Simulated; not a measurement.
# Cost against accuracy in the optics of SrH2O2 (model structure)

How far do the settings move the optical read-outs of SrH2O2 (model structure)? The cell was made here by substitution or stacking, whether or not such a phase is known.

Calculated with an electronic-structure code; DFT, PBE, plane-wave PAW, default files, scalar-relativistic, independent-particle optical response without local fields.

### Step 1. Starting point

The cell holds 5 atoms: 1 Sr, 2 O and 2 H. Cell: a = 3.801 Å, b = 3.801 Å, c = 32.465 Å, α = 90.0°, β = 90.0°, γ = 59.2°. All Ca replaced by Sr in a single layer of CaH2O2. Vacuum lies along c. The height across the vacuum is the one that the program set for its solve, not the one typed.

### Step 2. Relaxation

The structure was built or cut out here, so it is relaxed before any spectrum is computed.

This step: DFT, PBE, plane-wave PAW, default files, scalar-relativistic, relaxation.

Input file input.yaml:

```yaml
crystal:
  lattice:
    - [3.80118801, 0.0, 0.0]
    - [1.94411351, 3.26641286, 0.0]
    - [0.0, 0.0, 20.14121473]
  atoms:
    - { symbol: Sr, position: [0.32933318, 0.33209018, 0.5] }
    - { symbol: O, position: [0.0, 0.0, 0.55946762] }
    - { symbol: O, position: [0.66142336, 0.66142336, 0.44053238] }
    - { symbol: H, position: [0.91172372, 0.08850572, 0.60755572] }
    - { symbol: H, position: [0.57291764, 0.74969964, 0.39244428] }
  periodic: [true, true, false]
kpoints:
  mp_grid: { grid: [8, 8, 1] }
scf:
  occupations: { method: fermi_dirac, width: 0.05 }
hamiltonian:
  xc: pbe
  pseudopotentials: { kind: paw }
output:
  forces: true
  stress: true
relax:
  f_tol: 0.02
  max_steps: 50
  cell: {}
```

Command:

```bash
> dft run input.yaml --threads 4 --pin off --max-ram 8192MiB --backend cpu --events-out ev --progress --plain --runs-dir out
```

Numbers of over 12 decimals in the logs are rounded to 6 here.

What it wrote:

```text
[...]
cell:  # Å, volume = 430.1744 Å³
    - [3.911835, -0.025306, 0]
    - [1.978958, 3.374437, 0]
    - [0, 0, 32.465211]
  atoms:
    - { symbol: Sr, position: [0.295091, 0.366332, 0.310197] }
    - { symbol: O, position: [-0.038237, 0.033045, 0.346615] }
    - { symbol: O, position: [0.628378, 0.699660, 0.273779] }
    - { symbol: H, position: [0.961793, 0.033051, 0.376426] }
    - { symbol: H, position: [0.628373, 0.699630, 0.243967] }
[key lines of the parts left out:]
SCF converged after 6 iterations
Free energy (F): -4714.988962 eV
Fermi energy:    -3.097766 eV
P = ½ c Tr σ = 0.0146 N/m
```

Wall time 17 s (4 threads of Intel Xeon 6975P-C (Granite Rapids), shared host); peak memory 0.72 GiB.

With the open boundary the program solves in a cell lengthened to 32.5 Å along the normal; volumes below are of that cell.

The steps of the relaxation:

```csv
step,energy less that of the first step (eV),largest force component (eV/Å),volume (Å³)
1,0.0000,2.3342,403.10
2,-0.0834,2.1442,416.66
3,0.0660,4.1933,411.45
4,-0.2056,0.5028,418.74
5,-0.2166,0.0142,427.16
6,-0.2172,0.0022,426.48
7*,-0.2342,0.0047,426.48
8,-0.2336,0.0010,429.36
9,-0.2332,0.0044,430.17
10*,-0.2353,0.0047,430.17
```

Relaxation steps marked * repeat the geometry before them on a plane-wave basis chosen anew for their cell, so energy and pressure can jump there. Relaxation step 3 was tried and not accepted.

The run keeps the 2 symmetry operations that it works with, so distortions that break them were not tested.

```csv
cell as run,before,after,change
a (Å),3.801,3.912,+2.9 %
b (Å),3.801,3.912,+2.9 %
γ (°),59.24,59.98,+1.3 %
```

The atoms that moved most (Å, along periodic axes as changes of fractional coordinates times the final cell, across vacuum about the mean position):

```csv
atom,dx,dy,dz,length
H5,0.118,-0.170,0.016,0.208
H4,0.086,-0.188,-0.016,0.208
O2,-0.084,0.112,-0.015,0.141
O3,-0.054,0.130,0.015,0.141
Sr1,-0.066,0.116,0.000,0.134
```

The relaxation ends with a largest force component of 0.0047 eV/Å.

### Step 3. Spectrum

With the density converged, the vertical transitions are summed over the zone.

This step: DFT, PBE, plane-wave PAW, default files, scalar-relativistic, independent-particle optical response without local fields.

Input file input.yaml:

```yaml
crystal:
  lattice:
    - [3.9118354092, -0.0253062098, 0.0]
    - [1.9789580308, 3.3744365137, 0.0]
    - [0.0, 0.0, 19.3]
  atoms:
    - { symbol: Sr, position: [0.2950910028, 0.3663323572, 0.5] }
    - { symbol: O, position: [-0.0382369743, 0.0330451949, 0.561260097] }
    - { symbol: O, position: [0.6283781651, 0.6996603343, 0.438739903] }
    - { symbol: H, position: [0.9617930778, 0.0330507313, 0.6114071465] }
    - { symbol: H, position: [0.6283726287, 0.6996302822, 0.3885928535] }
kpoints:
  mp_grid: { grid: [8, 8, 1] }
scf:
  occupations: { method: fixed }
hamiltonian:
  xc: pbe
  pseudopotentials: { kind: paw }
output:
  optics:
    e_range: [0, 15]
    de: 0.05
    sigma: 0.15
    nscf_kmesh: { grid: [12, 12, 1] }
    bands: { spectra_wanted_up_to: 15 }
```

What it wrote:

```text
[...]
Crystal: 5 atoms, lattice volume = 255.731 Å³
Basis set: ecut = 420 eV, 5033 PW (Γ)
Bands: 17, of which v1, the nominal top of the filled ones, is band 12 counted from 1 (11 counted from 0)
[...]
k-points: 21 of 64 (time reversal used)
[...]
SCF 1 converged in 10 iterations: F = -4714.989031 eV  dr2 = 3.25e-13
[...]
SCF converged after 10 iterations
Free energy (F): -4714.989031 eV
[...]
Fermi energy:    -3.045859 eV
[...]
(head of the table of spectra)
# eps_inf(xx yy zz) = 1.441440 1.441414 1.412948
# eps_inf_bands = all
# eps_inf_summed_bands(xx yy zz) = 1.412362 1.412334 1.390912
# eps_inf_completed(xx yy zz) = 1.441440 1.441414 1.412948
# k_sum = mesh_cells
# eps2_relative_error = 0.0007
# eps_inf_relative_error = 0.0050
# f_sum_n_eff(xx yy zz) = 13.891516 13.890810 15.850239 of n_electrons = 24.000000
# f_sum_n_eff_momentum_only(xx yy zz) = 15.119371 15.119610 17.004858
# n_bands = 61
# n_bands_set_by = photon_energy
# valid_up_to_ev = 19.947145
# evaluated_top_ev = 55.050000
# all_electron_strengths = true
# band_completion = completed
# lanczos_steps = 8
# wanted_up_to_ev = 15.000000
# change_inside_cells = 0.0005 (estimated)
```

Wall time 18 s (4 threads); peak memory 1.2 GiB.

Numbers from this step:

| Property | Result |
| --- | --- |
| static polarisability along x | 0.6780 Å |
| onset (0.5 % absorbance, or the direct gap if higher) | 3.716 eV |
| strongest absorbance peak | 11.56 eV |
| peak absorbance | 10.01 % |
| least direct gap on the mesh | 3.716 eV |
| bands summed | 61 |
| spectra valid up to | 19.95 eV |
| program's estimate of the k-sum error in Im epsilon | 0.07 % |
| electrons in the f-sum | 13.89 |

Table of absorbance of the free sheet, E ∥ x or y by photon energy; read off at these points:

```csv
photon energy (eV),"absorbance of the free sheet, E ∥ x or y (%)"
3.00,0
3.50,0.0215
4.00,0.933
4.50,0.711
5.00,0.768
5.50,1.14
6.00,0.967
6.50,1.53
7.00,3.87
7.15,4.38
7.50,3.67
7.90,4.75
8.00,4.50
8.50,3.50
9.00,2.30
9.50,3.35
10.00,4.65
10.50,4.67
11.00,8.47
11.50,9.93
12.00,4.02
12.50,2.82
13.00,2.66
13.50,2.97
14.00,2.35
14.50,2.59
15.00,3.66
```

The most distinct maxima of the absorbance of the free sheet, E ∥ x or y lie at 7.90 and 11.55 eV, the highest at 11.6 eV. 

### Step 4. Settings drawn wide

A run with unusual but legal settings.

This step: DFT, LDA, plane-wave PAW, default files, scalar-relativistic, independent-particle optical response without local fields.

Changes to input.yaml since step 3:

```diff
@@ -14,6 +14,7 @@
 scf:
-  occupations: { method: fixed }
+  occupations: { method: gaussian, width: 0.05 }
 hamiltonian:
-  xc: pbe
+  xc: lda
   pseudopotentials: { kind: paw }
+  dispersion: d3bjatm
 output:
```

What it wrote:

```text
Warning: the engine holds no damping parameters fitted to this dispersion correction and functional, so the run takes those fitted to pbe (hamiltonian.dispersion, under Limitations)
[...]
Crystal: 5 atoms, lattice volume = 255.731 Å³
Basis set: ecut = 420 eV, 5033 PW (Γ)
Bands: 17, of which v1, the nominal top of the filled ones, is band 12 counted from 1 (11 counted from 0)
[...]
k-points: 21 of 64 (time reversal used)
[...]
SCF 1 converged in 9 iterations: F = -4590.315136 eV  dr2 = 8.07e-13
[...]
SCF converged after 9 iterations
Free energy (F): -4590.315136 eV
[...]
Fermi energy:    -1.438158 eV
[...]
(head of the table of spectra)
# eps_inf(xx yy zz) = 1.466538 1.466510 1.422317
# eps_inf_bands = all
# eps_inf_summed_bands(xx yy zz) = 1.437609 1.437580 1.400136
# eps_inf_completed(xx yy zz) = 1.466538 1.466510 1.422317
# k_sum = mesh_cells
# eps2_relative_error = 0.0007
# eps_inf_relative_error = 0.0049
# f_sum_n_eff(xx yy zz) = 13.928168 13.927579 15.834082 of n_electrons = 24.000000
# f_sum_n_eff_momentum_only(xx yy zz) = 15.220275 15.218746 17.023805
# n_bands = 60
# n_bands_set_by = photon_energy
# valid_up_to_ev = 19.943903
# evaluated_top_ev = 54.850000
# all_electron_strengths = true
# band_completion = completed
# lanczos_steps = 8
# wanted_up_to_ev = 15.000000
# change_inside_cells = 0.0005 (estimated)
```

Elapsed: 18 s, on 4 threads; peak memory 1.2 GiB.

Numbers from this step:

- static polarisability along x: 0.7165 Å
- onset (0.5 % absorbance, or the direct gap if higher): 3.719 eV
- strongest absorbance peak: 11.64 eV
- peak absorbance: 9.669 %
- least direct gap on the mesh: 3.719 eV
- bands summed: 60
- spectra valid up to: 19.94 eV
- electrons in the f-sum: 13.93

The runs together. Table of absorbance of the free sheet by photon energy; read off at these points:

```csv
photon energy (eV),base run (%),settings drawn wide (%)
3.00,0,0
3.50,0.0215,0.0233
4.00,0.933,1.12
4.50,0.711,0.885
5.00,0.768,0.785
5.50,1.14,1.51
6.00,0.967,1.29
6.50,1.53,2.05
7.00,3.87,4.23
7.15,4.38,4.30
7.50,3.67,4.20
7.85,4.54,4.58
7.90,4.75,4.50
8.00,4.50,4.30
8.50,3.50,2.98
9.00,2.30,2.19
9.50,3.35,3.63
10.00,4.65,4.51
10.50,4.67,4.64
11.00,8.47,9.23
11.50,9.93,9.10
11.65,9.78,9.67
12.00,4.02,4.01
12.50,2.82,2.97
13.00,2.66,3.15
13.50,2.97,2.72
14.00,2.35,2.15
14.50,2.59,2.67
15.00,3.66,3.60
```

The static polarisability goes from 0.678 to 0.717 Å, the least direct gap stays at 3.72 eV, the onset stays at 3.72 eV and the strongest peak stays at 11.6 eV, at about the same cost.

### Step 5. Uniaxial strain, x +2.0 %

Deforming the cell changes overlaps and with them gaps and oscillator strengths.

This step: DFT, PBE, plane-wave PAW, default files, scalar-relativistic, independent-particle optical response without local fields.

input.yaml, the sections that differ from step 4:

```yaml
crystal:
  lattice:
    - [3.9900721173, -0.0253062098, 0.0]
    - [2.0185371914, 3.3744365137, 0.0]
    - [0.0, 0.0, 19.3]
  atoms:
    - { symbol: Sr, position: [0.2950910028, 0.3663323572, 0.5] }
    - { symbol: O, position: [-0.0382369743, 0.0330451949, 0.561260097] }
    - { symbol: O, position: [0.6283781651, 0.6996603343, 0.438739903] }
    - { symbol: H, position: [0.9617930778, 0.0330507313, 0.6114071465] }
    - { symbol: H, position: [0.6283726287, 0.6996302822, 0.3885928535] }
scf:
  occupations: { method: fixed }
hamiltonian:
  xc: pbe
  pseudopotentials: { kind: paw }
# kpoints, output: as in step 4
```

What it wrote:

```text
[...]
Crystal: 5 atoms, lattice volume = 260.846 Å³
Basis set: ecut = 420 eV, 5153 PW (Γ)
Bands: 17, of which v1, the nominal top of the filled ones, is band 12 counted from 1 (11 counted from 0)
[...]
k-points: 34 of 64 (time reversal used)
[...]
SCF 1 converged in 11 iterations: F = -4714.981341 eV  dr2 = 8.10e-13
[...]
SCF converged after 11 iterations
Free energy (F): -4714.981341 eV
[...]
Fermi energy:    -3.074419 eV
[...]
(head of the table of spectra)
# eps_inf(xx yy zz) = 1.438854 1.437148 1.406232
# eps_inf_bands = all
# eps_inf_summed_bands(xx yy zz) = 1.409846 1.408101 1.384092
# eps_inf_completed(xx yy zz) = 1.438854 1.437148 1.406232
# k_sum = mesh_cells
# eps2_relative_error = 0.0007
# eps_inf_relative_error = 0.0050
# f_sum_n_eff(xx yy zz) = 13.829829 13.830130 15.789224 of n_electrons = 24.000000
# f_sum_n_eff_momentum_only(xx yy zz) = 15.067271 15.064862 16.951561
# n_bands = 61
# n_bands_set_by = photon_energy
# valid_up_to_ev = 19.691347
# evaluated_top_ev = 54.950000
# all_electron_strengths = true
# band_completion = completed
# lanczos_steps = 8
# wanted_up_to_ev = 15.000000
# change_inside_cells = 0.0005 (estimated)
```

Run time: 30 s. Hardware: 4 threads; peak memory 1.6 GiB.

This step gave:

* static polarisability along x: 0.6740 Å
* onset (0.5 % absorbance, or the direct gap if higher): 3.712 eV
* strongest absorbance peak: 11.32 eV
* peak absorbance: 9.398 %
* least direct gap on the mesh: 3.690 eV
* bands summed: 61
* spectra valid up to: 19.69 eV
* electrons in the f-sum: 13.83

The atoms keep their fractional positions in the strained cell; they aren't relaxed.

The static polarisability goes from 0.678 to 0.674 Å, the least direct gap goes from 3.72 to 3.69 eV, the onset hardly moves (3.716 to 3.712 eV) and the strongest peak goes from 11.6 to 11.3 eV, at 1.6 times the base run's time.

### Step 6. Cost and result

Times are for 4 threads of Intel Xeon 6975P-C (Granite Rapids), shared host. Results by setting:

```csv
no.,run,static polarisability along x (Å),strongest absorbance peak (eV),least direct gap on the mesh (eV),"onset (0.5 % absorbance, or the direct gap if higher) (eV)",time,memory (GiB)
1,spectrum,0.6780,11.56,3.716,3.716,18 s,1.2
2,settings drawn wide,0.7165,11.64,3.719,3.719,18 s,1.2
3,"uniaxial strain, x +2.0 %",0.6740,11.32,3.690,3.712,30 s,1.6
```

### Step 7. Results

| Quantity | Value |
| --- | --- |
| static polarisability along x | 0.678 Å |
| onset (0.5 % absorbance, or the direct gap if higher) | 3.72 eV |
| strongest absorbance peak | 11.6 eV |
| peak absorbance | 10.0 % |

The static polarisability moves most in “settings drawn wide” (+6 %). It changes by under 1 % in “uniaxial strain, x +2.0 %”. In the base run the highest peak of the absorbance is 10.0 % of normally incident light, at 11.56 eV (E ∥ x, up to 15 eV). Across the runs of step 6 the static polarisability along x runs from 0.674 Å (uniaxial strain, x +2.0 %) to 0.717 Å (settings drawn wide), while the wall time spans a factor of 1.7. Excitons and phonon-assisted transitions are missing, and so are local fields; PBE gaps are as a rule too small, which pulls the onset down and the polarisability up. In the base run ε includes the program's bounded estimate of what the bands above those summed add. In the base run the cell is 19.3 Å high, and the in-plane polarisability is (ε − 1) times that height over 4π; a run in another cell uses its own height.

[Logs are printed without paths, hosts, clocks, repeated set-up lines and the standing remarks that a program may print on its own settings, such as how far it seeks lower states.]

[Hosts, paths, dates, database ids (printed as entryN), source tags and the programs' standing remarks are cut or masked in the printed files.]
